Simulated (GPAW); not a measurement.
# SrHfN2 (R-3m): G0W0 on several meshes in GPAW

Aim: the GW shift of SrHfN2 (R-3m) against the k mesh.

Program: GPAW 26.7.0. Level of theory: LDA and many-body steps on it, plane waves. Results are calculated unless marked as measured.

## (1) The starting structure

The structure is trigonal, space group R-3m (No. 166). The conventional cell has a = 3.357 Å, b = 3.357 Å, c = 17.766 Å, α = 90.00°, β = 90.00°, γ = 120.00°. Nearest to Sr lie 6 N at 2.64 Å. Hf has 6 N at 2.26 Å nearest. Nearest to N lie 3 Hf at 2.26 Å and 3 Sr at 2.64 Å. Farther neighbours and most contacts between anions are not listed.

As a file:

```cif
data_structure
_symmetry_space_group_name_H-M 'R-3m:H'
_symmetry_Int_Tables_number 166
_cell_length_a 3.3567
_cell_length_b 3.3567
_cell_length_c 17.7661
_cell_angle_alpha 90.000
_cell_angle_beta 90.000
_cell_angle_gamma 120.000
_cell_volume 173.36
loop_
_atom_site_label
_atom_site_type_symbol
_atom_site_symmetry_multiplicity
_atom_site_Wyckoff_symbol
_atom_site_fract_x
_atom_site_fract_y
_atom_site_fract_z
_atom_site_occupancy
Sr1 Sr 3 a 0.00000 0.00000 0.00000 1
Hf1 Hf 3 b 0.66667 0.33333 0.83333 1
N1 N 6 c 0.33333 0.66667 0.89930 1
```

The cell and positions are those that the Materials Project relaxed with its own functionals (PBE, PBE+U or r2SCAN), kept fixed. Spin-orbit coupling is left out unless a step names it.

## (2) Empty states on the mesh, 4×4×4 mesh, 204 bands

This step: GPAW 26.7.0; DFT, LDA, plane waves, PAW.

The sums over transitions need many empty states on a uniform mesh; this step solves for them.

The input, run.py:

```python
import json
import numpy as np
from gpaw.mpi import world
from gpaw import GPAW

calc = GPAW('gs.gpw').fixed_density(kpts={'size': (4, 4, 4), 'gamma': True},
    parallel={'domain': 1, 'band': 1},
    txt='nscf.txt')
calc.diagonalize_full_hamiltonian(nbands=204)
calc.write('full.gpw', mode='all')
res = {}
kpts = calc.get_ibz_k_points()
res['kpts'] = kpts
res['eigenvalues'] = [calc.get_eigenvalues(kpt=k) for k in range(len(kpts))]
res['n_electrons'] = calc.get_number_of_electrons()

if world.rank == 0:
    with open('result.json', 'w') as f:
        json.dump(res, f, default=lambda x: x.tolist())
```

Run with:

```
$ mpirun -n 4 gpaw python run.py
```

Numbers of over 12 decimals in the logs are rounded to 6 here.

Output:

```text
Diagonalizing LCAO Hamiltonian
Converting LCAO to pw mode
convergence criteria:
- Maximum integral of absolute [eigenst]ate change: 4e-08 eV^2 / valence electron
maximum number of iterations: 100

SCF iterations
|iter     |     time |      energy | eigst |  dens |
|iter:   1|  |             | +1.06 |       |
|iter:   2|  |             | -0.23 |       |
|iter:   3|  |             | -1.28 |       |
[...]
|iter:  21|  |             | -6.94 |       |
|iter:  22|  |             | -7.20 |       |
|iter:  23|  |             | -7.45c|       |
SCF steps: 23
  __  _  _
 | _ |_)|_||  |
 |__||  | ||/\| - 26.7.0

Input parameters:
  mode=PW(ecut=600.0),
  convergence={'density': 1e-06, 'bands': -3},
  gpts=array([36, 36, 36]),
  kpts=MonkhorstPack(size=(4, 4, 4), gamma=True),
  maxiter=100,
  nbands=24,
  occupations=Occupations(name='fermi-dirac', width=0.001, fixmagmom=False),
  parallel={'domain': 1, 'band': 1},
  xc=XC(name='LDA')
Matrix size: 1955x1955
# Writing to full.gpw (mode='all')
  [... matrices ...]

timing:  # [seconds]
  Total: 29.375  # ━━━━━━━━━━━━━━━━━━━━━━━━━━━━━━━━━━━━━━━━━━━━━━━━━━━━━━━━━━
```

Elapsed: 42 s, on 4 MPI ranks of Arm Neoverse V2, shared host; peak memory 2.2 GiB.

Numbers from this step:

| Item | Value |
| --- | --- |
| gap | 0.2486 eV |
| k of the valence top | 0, 0, 0 |
| k of the conduction bottom | 0.5, 0.5, 0 |
| least direct gap | 0.8151 eV |
| k points computed | 13 |
| lowest point of the top converged band, above the valence top | 114.8583 eV |

On this mesh the gap is 0.249 eV.

## (3) 4×4×4

G0W0 replaces the xc potential by the self-energy, built once from these orbitals. Only a window of levels is corrected, while the sums run over the empty bands that the input names.

This step: G0W0 on LDA, plane waves, PAW.

The input, run.py:

```python
import json
import numpy as np
from gpaw.mpi import world
from gpaw.response.g0w0 import G0W0

gw = G0W0('full.gpw',
    filename='gw',
    kpts=[0, 10],
    bands=(14, 18),
    ecut=39,
    nbands=31,
    integrate_gamma='WS',
    ppa=True)
gw.calculate()
res = {mode: {k: v for k, v in r.items() if k != 'sigma_eskwn'}
       for mode, r in gw.all_results.items()}

if world.rank == 0:
    with open('result.json', 'w') as f:
        json.dump(res, f, default=lambda x: x.tolist())
```

Run with:

```
$ mpirun -n 4 gpaw python run.py
```

Output:

```text
Using integrator: PointIntegrator
FrequencyGridDescriptor(from 0.000+0.000j to 0.000+27.211j eV, 2 points)
Nonperiodic BCs:  [False False False]
Using integrator: PointIntegrator
FrequencyGridDescriptor(from 0.000+0.000j to 0.000+27.211j eV, 2 points)
Nonperiodic BCs:  [False False False]
  ___  _ _ _
 |   || | | |
 | | || | | |
 |__ ||_____|
 |___|

BZ k-points: Symmetries present (total): 12

  [... matrices ...]
64 k-points: 4 x 4 x 4 Monkhorst-Pack grid + [1/8,1/8,1/8]
13 k-points in the irreducible part of the Brillouin zone
       k-points in crystal coordinates                weights
   0:     0.00000000    0.00000000    0.00000000          1/64
   1:     0.25000000    0.00000000   -0.25000000          6/64
   2:     0.25000000    0.00000000    0.00000000          6/64
   3:     0.25000000    0.25000000   -0.25000000          6/64
   4:     0.25000000    0.25000000    0.00000000          6/64
   5:     0.25000000    0.25000000    0.25000000          2/64
   6:     0.50000000    0.00000000    0.00000000          3/64
   7:     0.50000000    0.25000000   -0.25000000          6/64
   8:     0.50000000    0.25000000    0.00000000         12/64
   9:     0.50000000    0.25000000    0.25000000          6/64
          ...
  12:     0.50000000    0.50000000    0.50000000          1/64

Distributing spins, k-points and bands (1 x 2 x 4) over 4 processes
Number of blocks: 1

Quasi particle states:
k-points (IBZ indices): [0, 10]
Band range: (14, 18)
  [... matrices ...]
Computational parameters:
Plane wave cut-off: 39 eV
Number of bands: 31
Coulomb cutoff: None
Broadening: 0.1 eV

fxc modes: GW
Kernel: RPA
Using Godby-Needs plasmon-pole approximation:
  Fitting energy: i*E0, E0 = 1.000 Hartree
Summing all q:

Calculating screened Coulomb potential
No Coulomb truncation
FrequencyGridDescriptor(from 0.000+0.000j to 0.000+27.211j eV, 2 points)
Removing empty qpoint cache files...

Calculating chi0 body with:
    Ground state adapter containing:
    Number of spins: 1
    Number of kpoints: 64
    Number of irreducible kpoints: 13
    Number of completely occupied states: 16
    Number of partially occupied states: 16
    Occupied states memory: 11.390625 M / cpu

    Linear response parametrization:
    q_c: [0.0, 0.0, 0.0]
    Number of frequency points: 2
    Planewave cutoff: 39.0
    Number of bands: 31
    Number of planewaves: 31
    Broadening (eta): 1e-06
    comm.size: 4
    kncomm.size: 4
    blockcomm.size: 1

    Memory estimate of potentially large arrays:
        chi0_wGG: 0.029327 M / cpu
Integrating chi0 body.

Symmetries of q_c:
    Direct symmetries (Uq -> q): 12
    Indirect symmetries (TUq -> q): 0
In total 12 allowed symmetries.

  [... matrices ...]
13 groups of equivalent kpoints. 79.6875% reduction.

Integral kind: response function
Integrating chi0 head and wings.

Symmetries of q_c:
    Direct symmetries (Uq -> q): 12
    Indirect symmetries (TUq -> q): 0
In total 12 allowed symmetries.

  [... matrices ...]
13 groups of equivalent kpoints. 79.6875% reduction.

Integral kind: response function wings

Calculating chi0 body with:
    Ground state adapter containing:
    Number of spins: 1
    Number of kpoints: 64
    Number of irreducible kpoints: 13
    Number of completely occupied states: 16
    Number of partially occupied states: 16
    Occupied states memory: 11.390625 M / cpu

    Linear response parametrization:
[... the further q-points ...]

Results:
f:      Occupation numbers
eps:     KS-eigenvalues [eV]
vxc:     KS vxc [eV]
exx:     Exact exchange [eV]
sigma:   Self-energies [eV]
dsigma:  Self-energy derivatives
Z:       Renormalization factors
qp:      QP-energies [eV]

k-point 0 (0): (0.000, 0.000, 0.000)                GW
band       f     eps     vxc     exx   sigma  dsigma       Z      qp
                                                                   GW
  14   1.000   8.434 -17.851 -20.676   4.003  -0.279   0.782   9.355
  15   1.000   8.434 -17.851 -20.676   4.003  -0.279   0.782   9.355
  16   0.000  10.706 -13.380  -7.851  -3.368  -0.207   0.828  12.496
  17   0.000  11.365 -16.379 -10.423  -3.449  -0.217   0.822  13.424

k-point 1 (10): (0.500, 0.500, 0.000)                GW
band       f     eps     vxc     exx   sigma  dsigma       Z      qp
                                                                   GW
  14   1.000   7.736 -17.738 -20.941   4.241  -0.282   0.780   8.546
  15   1.000   7.867 -17.643 -20.525   3.972  -0.280   0.781   8.718
  16   0.000   8.682 -12.997  -8.412  -2.710  -0.208   0.828  10.234
  17   0.000  13.236 -17.237 -10.758  -3.670  -0.245   0.804  15.493
```

Wall time 32 s (4 MPI ranks); peak memory 2.2 GiB; 2.1 min of CPU time.

Numbers from this step:

| Item | Value |
| --- | --- |
| G0W0 gap on the points computed | 0.8794 eV |
| least direct G0W0 gap on the computed points | 1.516 eV |
| Z at the valence top | 0.7817 |
| Z at the conduction bottom | 0.8281 |
| starting gap on the mesh | 0.2486 eV |
| k of the valence top | 0, 0, 0 |
| k of the conduction bottom | 0.5, 0.5, 0 |

The gap on the mesh goes from 0.25 eV to 0.88 eV, a correction of +0.63 eV.

## (4) Empty states on the mesh, 6×6×6 mesh, 41 bands

This step: DFT, LDA, plane waves, PAW.

The input, run.py:

```python
import json
import numpy as np
from gpaw.mpi import world
from gpaw import GPAW

calc = GPAW('gs.gpw').fixed_density(kpts={'size': (6, 6, 6), 'gamma': True},
    nbands=47,
    convergence={'bands': 41},
    txt='nscf.txt')
calc.write('full.gpw', mode='all')
res = {}
kpts = calc.get_ibz_k_points()
res['kpts'] = kpts
res['eigenvalues'] = [calc.get_eigenvalues(kpt=k) for k in range(len(kpts))]
res['n_electrons'] = calc.get_number_of_electrons()

if world.rank == 0:
    with open('result.json', 'w') as f:
        json.dump(res, f, default=lambda x: x.tolist())
```

Run with:

```
$ mpirun -n 4 gpaw python run.py
```

Output:

```text
Diagonalizing LCAO Hamiltonian
Converting LCAO to pw mode
convergence criteria:
- Maximum integral of absolute [eigenst]ate change: 4e-08 eV^2 / valence electron
maximum number of iterations: 100

SCF iterations
|iter     |     time |      energy | eigst |  dens |
|iter:   1|  |             | +3.29 |       |
|iter:   2|  |             | +1.92 |       |
|iter:   3|  |             | +1.00 |       |
[...]
|iter:  11|  |             | -6.77 |       |
|iter:  12|  |             | -7.32 |       |
|iter:  13|  |             | -7.88c|       |
SCF steps: 13
  __  _  _
 | _ |_)|_||  |
 |__||  | ||/\| - 26.7.0

Input parameters:
  mode=PW(ecut=600.0),
  convergence={'bands': 41},
  gpts=array([36, 36, 36]),
  kpts=MonkhorstPack(size=(6, 6, 6), gamma=True),
  maxiter=100,
  nbands=47,
  occupations=Occupations(name='fermi-dirac', width=0.001, fixmagmom=False),
  parallel={},
  xc=XC(name='LDA')
# Writing to full.gpw (mode='all')
  [... matrices ...]

timing:  # [seconds]
  Total: 0.036  # ━━━━━━━━━━━━━━━━━━━━━━━━━━━━━━━━━━━━━━━━━━━━━━━━━━━━━━━━━━━
```

The job ended after 32 s (4 MPI ranks; peak memory 1.1 GiB).

Numbers from this step:

| Property | Result |
| --- | --- |
| gap | 0.2486 eV |
| k of the valence top | 0, 0, 0 |
| k of the conduction bottom | 0.5, 0.5, 0 |
| least direct gap | 0.8151 eV |
| k points computed | 32 |
| lowest point of the top converged band, above the valence top | 23.90 eV |

On this mesh the gap is 0.249 eV.

## (5) 6×6×6

This step: G0W0 on LDA, plane waves, PAW.

The input, run.py:

```python
import json
import numpy as np
from gpaw.mpi import world
from gpaw.response.g0w0 import G0W0

gw = G0W0('full.gpw',
    filename='gw',
    kpts=[0, 28],
    bands=(14, 18),
    ecut=39,
    nbands=31,
    integrate_gamma='WS',
    ppa=True)
gw.calculate()
res = {mode: {k: v for k, v in r.items() if k != 'sigma_eskwn'}
       for mode, r in gw.all_results.items()}

if world.rank == 0:
    with open('result.json', 'w') as f:
        json.dump(res, f, default=lambda x: x.tolist())
```

Run with:

```
$ mpirun -n 4 gpaw python run.py
```

Output:

```text
Using integrator: PointIntegrator
FrequencyGridDescriptor(from 0.000+0.000j to 0.000+27.211j eV, 2 points)
Nonperiodic BCs:  [False False False]
Using integrator: PointIntegrator
FrequencyGridDescriptor(from 0.000+0.000j to 0.000+27.211j eV, 2 points)
Nonperiodic BCs:  [False False False]
  ___  _ _ _
 |   || | | |
 | | || | | |
 |__ ||_____|
 |___|

BZ k-points: Symmetries present (total): 12

  [... matrices ...]
216 k-points: 6 x 6 x 6 Monkhorst-Pack grid + [1/12,1/12,1/12]
32 k-points in the irreducible part of the Brillouin zone
       k-points in crystal coordinates                weights
   0:     0.00000000    0.00000000    0.00000000          1/216
   1:     0.16666667    0.00000000   -0.16666667          6/216
   2:     0.16666667    0.00000000    0.00000000          6/216
[...]
9:     0.33333333    0.00000000    0.00000000          6/216
          ...
  31:     0.50000000    0.50000000    0.50000000          1/216

Distributing spins, k-points and bands (1 x 2 x 4) over 4 processes
Number of blocks: 1

Quasi particle states:
k-points (IBZ indices): [0, 28]
Band range: (14, 18)
  [... matrices ...]
Computational parameters:
Plane wave cut-off: 39 eV
Number of bands: 31
Coulomb cutoff: None
Broadening: 0.1 eV

fxc modes: GW
Kernel: RPA
Using Godby-Needs plasmon-pole approximation:
  Fitting energy: i*E0, E0 = 1.000 Hartree
Summing all q:

Calculating screened Coulomb potential
No Coulomb truncation
FrequencyGridDescriptor(from 0.000+0.000j to 0.000+27.211j eV, 2 points)
Removing empty qpoint cache files...

Calculating chi0 body with:
    Ground state adapter containing:
    Number of spins: 1
    Number of kpoints: 216
    Number of irreducible kpoints: 32
    Number of completely occupied states: 16
[...]
Number of frequency points: 2
    Planewave cutoff: 39.0
    Number of bands: 31
    Number of planewaves: 31
    Broadening (eta): 1e-06
    comm.size: 4
    kncomm.size: 4
    blockcomm.size: 1

    Memory estimate of potentially large arrays:
        chi0_wGG: 0.029327 M / cpu
Integrating chi0 body.

Symmetries of q_c:
    Direct symmetries (Uq -> q): 12
    Indirect symmetries (TUq -> q): 0
In total 12 allowed symmetries.

  [... matrices ...]
32 groups of equivalent kpoints. 85.185185% reduction.

Integral kind: response function
Integrating chi0 head and wings.

Symmetries of q_c:
    Direct symmetries (Uq -> q): 12
    Indirect symmetries (TUq -> q): 0
In total 12 allowed symmetries.

  [... matrices ...]
32 groups of equivalent kpoints. 85.185185% reduction.

Integral kind: response function wings

Calculating chi0 body with:
    Ground state adapter containing:
    Number of spins: 1
    Number of kpoints: 216
    Number of irreducible kpoints: 32
    Number of completely occupied states: 16
    Number of partially occupied states: 16
[... the further q-points ...]

Results:
f:      Occupation numbers
eps:     KS-eigenvalues [eV]
vxc:     KS vxc [eV]
exx:     Exact exchange [eV]
sigma:   Self-energies [eV]
dsigma:  Self-energy derivatives
Z:       Renormalization factors
qp:      QP-energies [eV]

k-point 0 (0): (0.000, 0.000, 0.000)                GW
band       f     eps     vxc     exx   sigma  dsigma       Z      qp
                                                                   GW
  14   1.000   8.434 -17.851 -20.515   3.858  -0.278   0.782   9.368
  15   1.000   8.434 -17.851 -20.515   3.859  -0.278   0.782   9.368
  16   0.000  10.706 -13.380  -7.879  -3.300  -0.204   0.830  12.534
[...]
k-point 1 (28): (0.500, 0.500, 0.000)                GW
band       f     eps     vxc     exx   sigma  dsigma       Z      qp
                                                                   GW
[...]
16   0.000   8.682 -12.997  -8.554  -2.562  -0.205   0.830  10.243
  17   0.000  13.236 -17.237 -10.769  -3.650  -0.242   0.805  15.504
```

It took 3.6 min on 4 MPI ranks; peak memory 3.9 GiB.

This step gave:

```yaml
g0w0_gap_on_the_points_computed: 0.8751 eV
least_direct_g0w0_gap_on_the_computed_points: 1.526 eV
z_at_the_valence_top: 0.7824
z_at_the_conduction_bottom: 0.8296
starting_gap_on_the_mesh: 0.2486 eV
k_of_the_valence_top: 0, 0, 0
k_of_the_conduction_bottom: 0.5, 0.5, 0
```

Against G0W0 in GPAW (4×4×4 mesh, 31 bands, screening to 39 eV, Godby-Needs plasmon pole), the gap moves by −0.004 eV.

## (6) Side by side

Times are wall times on 4 MPI ranks of Arm Neoverse V2, shared host, good to a factor of about two.

```tsv
run	mesh	bands	screening cutoff (eV)	DFT gap (eV)	gap on the mesh (eV)	direct (eV)	time
4×4×4	4×4×4	31	39	0.249	0.879	1.516	32 s
6×6×6	6×6×6	31	39	0.249	0.875	1.526	3.6 min
```

## (7) What came out

```
4×4×4        : 0.879 eV
6×6×6        : 0.875 eV
known limits : not at the basis limit; no spin-orbit coupling
```

**Reading.** 6×6×6: −0.004 eV against 4×4×4. Bands and cutoff are finite, so the gap is not at the basis limit. The miss can reach some tenths of an eV and take either sign; the mesh is an error of its own. These stock PAW sets were not made for GW; the filled d or f shell of Hf lies in the frozen core, which bears on start and correction. In the G0W0 runs levels were corrected at 2 k points alone, so a gap called «on the mesh» is the least over those, and an edge elsewhere would be missed. Mesh or cutoff lie under what a gap needs, so these runs test behaviour and cost; their gaps are not to be quoted. The many-body steps are scalar-relativistic: spin-orbit coupling is not in them.

[Paths, hosts, dates, memory and timing lines, banners, echoed tables and standing remarks are left out of the program output.]

[Logs are printed without paths, hosts, clocks, repeated set-up lines and the standing remarks that a program may print on its own settings, such as how far it seeks lower states.]

[Runs of the session that timed out or met a known fault of the program may be left out.]

[Hosts, paths, dates, database ids (printed as entryN), source tags and the programs' standing remarks are cut or masked in the printed files.]
